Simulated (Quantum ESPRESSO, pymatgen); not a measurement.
## How much do settings move the PBEsol cell of LaSb?

A determination of LaSb (Journal of the Less-Common Metals 166 221 1990; from the Crystallography Open Database) has the symmetry Fm-3m by its coordinates and, in the standard setting, a = 6.4900 Å; the temperature isn't stated. Of 2 other database entries left by a screen for date, conditions and known doubts (one for each paper, copies merged, outliers from papers on other subjects dropped), 2 agree within 0.3 % on the edges; their volumes differ by -0.7 to +0.5 %. The edges are given to two decimals, so volume errors under about 0.2 % aren't resolved. The calculations give a static lattice, without the thermal and zero-point expansion that the measured cell holds, so a cell somewhat smaller than measured can be the better one. Before PBEsol is judged against this, how far do numerical settings move its result?

Method: plane-wave DFT, scalar-relativistic, without spin-orbit coupling; levels PBEsol, program as each step says, in Quantum ESPRESSO 7.5.

## Step 1: The starting structure

Symmetry: Fm-3m, No. 225, cubic system. Conventional cell: a = 6.490 Å, b = 6.490 Å, c = 6.490 Å, α = 90.00°, β = 90.00°, γ = 90.00°. La has 6 Sb at 3.25 Å nearest. Nearest to Sb lie 6 La at 3.25 Å. Farther neighbours are not listed.

## Step 2: PBEsol, the base run (Quantum ESPRESSO, GBRV 1.5 ultrasoft)

PBEsol is the base level; it sets the cell against which the other runs are read. The cutoff is 544 eV.

pw.in reads:

```
&control
  calculation = 'vc-relax'
  pseudo_dir = './'
  outdir = './tmp'
  disk_io = 'none'
  tstress = .true.
  tprnfor = .true.
  forc_conv_thr = 3.89e-04
  etot_conv_thr = 1.0e-4
  nstep = 60
/
&system
  ibrav = 0
  nat = 2
  ntyp = 2
  ecutwfc = 40
  ecutrho = 240
  occupations = 'smearing'
  smearing = 'fd'
  degauss = 0.00367
/
&electrons
  conv_thr = 1.0e-08
  mixing_beta = 0.4
  electron_maxstep = 120
/
&ions
/
&cell
  press_conv_thr = 0.15
/
ATOMIC_SPECIES
  La 138.905 la_pbesol_v1.uspp.F.UPF
  Sb 121.760 sb_pbesol_v1.4.uspp.F.UPF
CELL_PARAMETERS angstrom
  0.00000000 3.24500000 3.24500000
  3.24500000 0.00000000 3.24500000
  3.24500000 3.24500000 0.00000000
ATOMIC_POSITIONS crystal
  La 0.00000000 0.00000000 0.00000000
  Sb 0.50000000 0.50000000 0.50000000
K_POINTS automatic
  9 9 9 0 0 0
```

Run with:

```sh
OMP_NUM_THREADS=1 mpirun -n 4 pw.x -nk 4 -in pw.in > pw.x.log
```

Output:

```text
Program PWSCF v.7.5 starts

     This program is part of the open-source Quantum ESPRESSO suite
     for quantum simulation of materials; please cite
         "P. Giannozzi et al., J. Phys.:Condens. Matter 21 395502 (2009);
         "P. Giannozzi et al., J. Phys.:Condens. Matter 29 465901 (2017);
         "P. Giannozzi et al., J. Chem. Phys. 152 154105 (2020);
          URL
     in publications or presentations arising from this work. More details at

     Parallel version (MPI & OpenMP), running on       4 processor cores
     Number of MPI processes:                 4
     Threads/MPI process:                     1

     MPI processes distributed on     1 nodes
     15563 MiB available memory on the printing compute node when the environment starts

     Current dimensions of program PWSCF are:
     Max number of different atomic species (ntypx) = 10
     Max number of k-points (npk) =  40000
     Max angular momentum in pseudopotentials (lmaxx) =  4
     Message from routine setup:
     using ibrav=0 with symmetry is DISCOURAGED, use correct ibrav instead

     K-points division:     npool     =       4
     Subspace diagonalization in iterative solution of the eigenvalue problem:
     a serial algorithm will be used

     G-vector sticks info
     --------------------
     sticks:   dense  smooth     PW     G-vecs:    dense   smooth      PW
     Sum        1237     835    253                28811    15665    2685

     Using Slab Decomposition

     bravais-lattice index     =            0
     lattice parameter (alat)  =       8.6722  a.u.
     unit-cell volume          =     461.1802 (a.u.)^3
     number of atoms/cell      =            2
     number of atomic types    =            2
     number of electrons       =        26.00
     number of Kohn-Sham states=           17
     kinetic-energy cutoff     =      40.0000  Ry
     charge density cutoff     =     240.0000  Ry
     scf convergence threshold =      1.0E-08
     mixing beta               =       0.4000
     number of iterations used =            8  plain     mixing
     energy convergence thresh.=      1.0E-04
     force convergence thresh. =      3.9E-04
     press convergence thresh. =      1.5E-01
     Exchange-correlation= SLA  PW   PSX  PSC
                           (   1   4  10   8   0   0   0)
     nstep                     =           60

     celldm(1)=   8.672186  celldm(2)=   0.000000  celldm(3)=   0.000000
     celldm(4)=   0.000000  celldm(5)=   0.000000  celldm(6)=   0.000000

     crystal axes: (cart. coord. in units of alat)
               a(1) = (   0.000000   0.707107   0.707107 )
               a(2) = (   0.707107   0.000000   0.707107 )
               a(3) = (   0.707107   0.707107   0.000000 )

     reciprocal axes: (cart. coord. in units 2 pi/alat)
               b(1) = ( -0.707107  0.707107  0.707107 )
               b(2) = (  0.707107 -0.707107  0.707107 )
               b(3) = (  0.707107  0.707107 -0.707107 )

     PseudoPot. # 1 for La read from file:
     ./la_pbesol_v1.uspp.F.UPF
     Pseudo is Ultrasoft + core correction, Zval = 11.0
     Generated by new atomic code, or converted to UPF format
     Using radial grid of  995 points,  8 beta functions with:
                l(1) =   0
                l(2) =   0
                l(3) =   1
                l(4) =   1
                l(5) =   2
                l(6) =   2
                l(7) =   3
                l(8) =   3
     Q(r) pseudized with  8 coefficients,  rinner =    1.700   1.700   1.700
                                                       1.700   1.700   1.700
                                                       1.700

     PseudoPot. # 2 for Sb read from file:
     ./sb_pbesol_v1.4.uspp.F.UPF
     Pseudo is Ultrasoft + core correction, Zval = 15.0
     Generated by new atomic code, or converted to UPF format
     Using radial grid of  891 points,  6 beta functions with:
                l(1) =   0
                l(2) =   0
[...]
Q(r) pseudized with  8 coefficients,  rinner =    1.350   1.350   1.350
                                                       1.350   1.350

     atomic species   valence    mass     pseudopotential
     La               11.00   138.90500     La( 1.00)
     Sb               15.00   121.76000     Sb( 1.00)

     48 Sym. Ops., with inversion, found

   Cartesian axes

     site n.     atom                  positions (alat units)
         1        La     tau(   1) = (   0.0000000   0.0000000   0.0000000  )
         2        Sb     tau(   2) = (   0.7071068   0.7071068   0.7071068  )

     number of k points=    35  Fermi-Dirac smearing, width (Ry)=  0.0037
     [... k-point list left out ...]

     Dense  grid:    28811 G-vectors     FFT dimensions: (  45,  45,  45)

     Smooth grid:    15665 G-vectors     FFT dimensions: (  36,  36,  36)

     Estimated max dynamical RAM per process >     101.70 MB

     Estimated total dynamical RAM >     385.68 MB

     Check: negative core charge=   -0.000004

     Initial potential from superposition of free atoms

     starting charge      24.9706, renormalised to      26.0000

     negative rho (up, down):  8.004E-02 0.000E+00
     Starting wfcs are   29 randomized atomic wfcs

     total cpu time spent up to now is        1.2 secs
[...]
crystal axes: (cart. coord. in units of alat)
               a(1) = (   0.000000   0.703022   0.703022 )
               a(2) = (   0.703022  -0.000000   0.703022 )
               a(3) = (   0.703022   0.703022  -0.000000 )

     reciprocal axes: (cart. coord. in units 2 pi/alat)
               b(1) = ( -0.711216  0.711216  0.711216 )
               b(2) = (  0.711216 -0.711216  0.711216 )
               b(3) = (  0.711216  0.711216 -0.711216 )

     PseudoPot. # 1 for La read from file:
     ./la_pbesol_v1.uspp.F.UPF
     Pseudo is Ultrasoft + core correction, Zval = 11.0
     Generated by new atomic code, or converted to UPF format
     Using radial grid of  995 points,  8 beta functions with:
[...]
Q(r) pseudized with  8 coefficients,  rinner =    1.700   1.700   1.700
                                                       1.700   1.700   1.700
                                                       1.700

     PseudoPot. # 2 for Sb read from file:
     ./sb_pbesol_v1.4.uspp.F.UPF
     Pseudo is Ultrasoft + core correction, Zval = 15.0
     Generated by new atomic code, or converted to UPF format
     Using radial grid of  891 points,  6 beta functions with:
[...]
l(2) =   0
                l(3) =   1
                l(4) =   1
                l(5) =   2
                l(6) =   2
     Q(r) pseudized with  8 coefficients,  rinner =    1.350   1.350   1.350
                                                       1.350   1.350

     atomic species   valence    mass     pseudopotential
     La               11.00   138.90500     La( 1.00)
     Sb               15.00   121.76000     Sb( 1.00)

     48 Sym. Ops., with inversion, found

   Cartesian axes

     site n.     atom                  positions (alat units)
         1        La     tau(   1) = (  -0.0000000   0.0000000   0.0000000  )
         2        Sb     tau(   2) = (   0.7030217   0.7030217   0.7030217  )

     number of k points=    35  Fermi-Dirac smearing, width (Ry)=  0.0037
     [... k-point list left out ...]

     Dense  grid:    28475 G-vectors     FFT dimensions: (  45,  45,  45)

     Smooth grid:    15473 G-vectors     FFT dimensions: (  36,  36,  36)

     Estimated max dynamical RAM per process >     101.12 MB

     Estimated total dynamical RAM >     383.64 MB

     Check: negative core charge=   -0.000004

     Initial potential from superposition of free atoms

     starting charge      24.9706, renormalised to      26.0000

[...]
Starting wfcs are   29 randomized atomic wfcs

[...]
per-process dynamical memory:    64.3 Mb

     Self-consistent Calculation

[...]
c_bands:  1 eigenvalues not converged
     c_bands:  1 eigenvalues not converged
     c_bands:  1 eigenvalues not converged
     c_bands:  2 eigenvalues not converged
[...]
total energy              =    -286.97500281 Ry
[...]
iteration # 10     ecut=    40.00 Ry     beta= 0.40
     Davidson diagonalization with overlap
     ethr =  9.21E-09,  avg # of iterations =  3.7

[...]
total cpu time spent up to now is       37.6 secs

     total energy              =    -286.97500340 Ry
     estimated scf accuracy    <       0.00000002 Ry

     iteration # 11     ecut=    40.00 Ry     beta= 0.40
     Davidson diagonalization with overlap
     ethr =  6.07E-11,  avg # of iterations =  5.4

[...]
total cpu time spent up to now is       38.4 secs

     total energy              =    -286.97500342 Ry
     estimated scf accuracy    <       0.00000002 Ry

     iteration # 12     ecut=    40.00 Ry     beta= 0.40
     Davidson diagonalization with overlap
     ethr =  6.07E-11,  avg # of iterations =  3.3

     negative rho (up, down):  5.717E-02 0.000E+00

     total cpu time spent up to now is       39.0 secs

     total energy              =    -286.97500342 Ry
     estimated scf accuracy    <          2.7E-09 Ry

     iteration # 13     ecut=    40.00 Ry     beta= 0.40
     Davidson diagonalization with overlap
     ethr =  1.04E-11,  avg # of iterations =  3.9

     negative rho (up, down):  5.717E-02 0.000E+00

     total cpu time spent up to now is       39.6 secs

     total energy              =    -286.97500342 Ry
     estimated scf accuracy    <          2.3E-10 Ry

     iteration # 14     ecut=    40.00 Ry     beta= 0.40
     Davidson diagonalization with overlap
     ethr =  8.87E-13,  avg # of iterations =  4.0

     negative rho (up, down):  5.717E-02 0.000E+00

     total cpu time spent up to now is       40.3 secs

     End of self-consistent calculation
     [... eigenvalues left out ...]
     the Fermi energy is     9.9010 ev

!    total energy              =    -286.97500342 Ry
     estimated scf accuracy    <          9.1E-12 Ry
     smearing contrib. (-TS)   =      -0.00017119 Ry
     internal energy E=F+TS    =    -286.97483224 Ry

     The total energy is F=E-TS. E is the sum of the following terms:
     one-electron contribution =     -96.24748788 Ry
     hartree contribution      =      61.36330832 Ry
     xc contribution           =     -92.49915564 Ry
     ewald contribution        =    -159.59149705 Ry

     convergence has been achieved in  14 iterations

     negative rho (up, down):  5.717E-02 0.000E+00

     Forces acting on atoms (cartesian axes, Ry/au):

     atom    1 type  1   force =     0.00000000    0.00000000    0.00000000
     atom    2 type  2   force =     0.00000000    0.00000000    0.00000000

     Total force =     0.000000     Total SCF correction =     0.000000

     Computing stress (Cartesian axis) and pressure

     negative rho (up, down):  5.717E-02 0.000E+00
          total   stress  (Ry/bohr**3)                   (kbar)     P=        0.05
   0.00000036  -0.00000000  -0.00000000            0.05       -0.00       -0.00
  -0.00000000   0.00000036  -0.00000000           -0.00        0.05       -0.00
  -0.00000000  -0.00000000   0.00000036           -0.00       -0.00        0.05

     Message from routine punch:
     Nothing written, as per user request (disk_io='none')

     [... timings left out ...]
=------------------------------------------------------------------------------=
   JOB DONE.
=------------------------------------------------------------------------------=
```

It took 42 s on 4 MPI ranks of Arm Neoverse V2, shared host; peak memory 0.61 GiB.

The steps of the relaxation:

| step | energy less that of the first step (eV) | largest force (eV/Å) | volume (Å³) |
| --- | --- | --- | --- |
| 1 | 0.0000 | 0.0000 | 68.34 |
| 2 | -0.0017 | 0.0000 | 68.01 |
| 3 | -0.0032 | 0.0000 | 67.52 |
| 4 | -0.0036 | 0.0000 | 67.16 |
| 5 | -0.0035 | 0.0000 | 67.16 |

| conventional cell, symmetrised | before | after | change |
| --- | --- | --- | --- |
| a (Å) | 6.490 | 6.453 | -0.6 % |
| b (Å) | 6.490 | 6.453 | -0.6 % |
| c (Å) | 6.490 | 6.453 | -0.6 % |
| volume (Å³/atom) | 34.17 | 33.58 | -1.7 % |

The relaxed structure:

```cif
data_structure
_symmetry_space_group_name_H-M 'P 1'
_symmetry_Int_Tables_number 1
_cell_length_a 4.5626
_cell_length_b 4.5626
_cell_length_c 4.5626
_cell_angle_alpha 60.000
_cell_angle_beta 60.000
_cell_angle_gamma 60.000
_cell_volume 67.16
loop_
_atom_site_label
_atom_site_type_symbol
_atom_site_fract_x
_atom_site_fract_y
_atom_site_fract_z
_atom_site_occupancy
La1 La 0.00000 0.00000 0.00000 1
Sb2 Sb 0.50000 0.50000 0.50000 1
```

Quantum ESPRESSO ends a cell relaxation with one calculation on a basis chosen anew, whose energy isn't comparable with those of the walk. The program keeps the symmetry of the start, so no distortion to lower symmetry was tested.

Conventional cell: a = 6.4525 Å (-0.58 %); volume 33.581 Å³ an atom.

PBEsol: volume error -1.7 %.

## Step 3: PBEsol, cutoff 735 eV

This run takes the base input with another plane-wave cutoff, for wavefunctions and density alike. Stress converges more slowly with the basis than energy does, so cells feel a low cutoff first.

pw.in: that of step 2 with these lines changed.

```diff
@@ -15,4 +15,4 @@
   ntyp = 2
-  ecutwfc = 40
-  ecutrho = 240
+  ecutwfc = 54
+  ecutrho = 324
   occupations = 'smearing'
```

Output:

```text
[banner, memory and clock lines left out]
Program PWSCF v.7.5 starts

          URL

     Message from routine setup:
     using ibrav=0 with symmetry is DISCOURAGED, use correct ibrav instead

     G-vector sticks info

     bravais-lattice index     =            0
     lattice parameter (alat)  =       8.6722  a.u.
     unit-cell volume          =     461.1802 (a.u.)^3
     number of atoms/cell      =            2
[...]
Computing stress (Cartesian axis) and pressure

     negative rho (up, down):  5.733E-02 0.000E+00
          total   stress  (Ry/bohr**3)                   (kbar)     P=       -0.06
[...]
-0.00000000  -0.00000039   0.00000000           -0.00       -0.06        0.00
  -0.00000000   0.00000000  -0.00000039           -0.00        0.00       -0.06

     Message from routine punch:
     Nothing written, as per user request (disk_io='none')

     [... timings left out ...]
[key lines of the parts left out:]
!    total energy              =    -286.97594149 Ry
the Fermi energy is     9.8997 ev
convergence has been achieved in  15 iterations
```

The job ended after 74 s (4 MPI ranks; peak memory 0.84 GiB).

Conventional cell: a = 6.4527 Å (-0.58 %); volume 33.584 Å³ an atom.

PBEsol, cutoff 735 eV: volume error -1.7 %, against -1.7 % for PBEsol; the edges move by 0.00 % at most.

## Step 4: PBEsol, k-mesh 7×7×7

This run takes the base input with another k-mesh, to see whether the cell has converged in Brillouin-zone sampling.

pw.in: that of step 3 with these lines changed.

```diff
@@ -15,4 +15,4 @@
   ntyp = 2
-  ecutwfc = 54
-  ecutrho = 324
+  ecutwfc = 40
+  ecutrho = 240
   occupations = 'smearing'
@@ -42,2 +42,2 @@
 K_POINTS automatic
-  9 9 9 0 0 0
+  7 7 7 0 0 0
```

Output:

```text
[banner, memory and clock lines left out]
Program PWSCF v.7.5 starts

          URL

     Message from routine setup:
     using ibrav=0 with symmetry is DISCOURAGED, use correct ibrav instead

     G-vector sticks info

     bravais-lattice index     =            0
     lattice parameter (alat)  =       8.6722  a.u.
     unit-cell volume          =     461.1802 (a.u.)^3
     number of atoms/cell      =            2
[...]
Computing stress (Cartesian axis) and pressure

     negative rho (up, down):  5.714E-02 0.000E+00
          total   stress  (Ry/bohr**3)                   (kbar)     P=        0.05
[...]
0.00000000   0.00000034   0.00000000            0.00        0.05        0.00
   0.00000000  -0.00000000   0.00000034            0.00       -0.00        0.05

     Message from routine punch:
     Nothing written, as per user request (disk_io='none')

     [... timings left out ...]
[key lines of the parts left out:]
!    total energy              =    -286.97484724 Ry
the Fermi energy is     9.8579 ev
convergence has been achieved in  29 iterations
```

Wall time 37 s (4 MPI ranks); peak memory 0.61 GiB.

Conventional cell: a = 6.4537 Å (-0.56 %); volume 33.600 Å³ an atom.

PBEsol, k-mesh 7×7×7: volume error -1.7 %, against -1.7 % for PBEsol; the edges move by 0.02 % at most.

[end of part 1 of 2]

[Logs are printed without paths, hosts, clocks, repeated set-up lines and the standing remarks that a program may print on its own settings, such as how far it seeks lower states.]

[Hosts, paths, dates, database ids (printed as entryN), source tags and the programs' standing remarks are cut or masked in the printed files.]

[Quantum ESPRESSO's closing line is left out.]
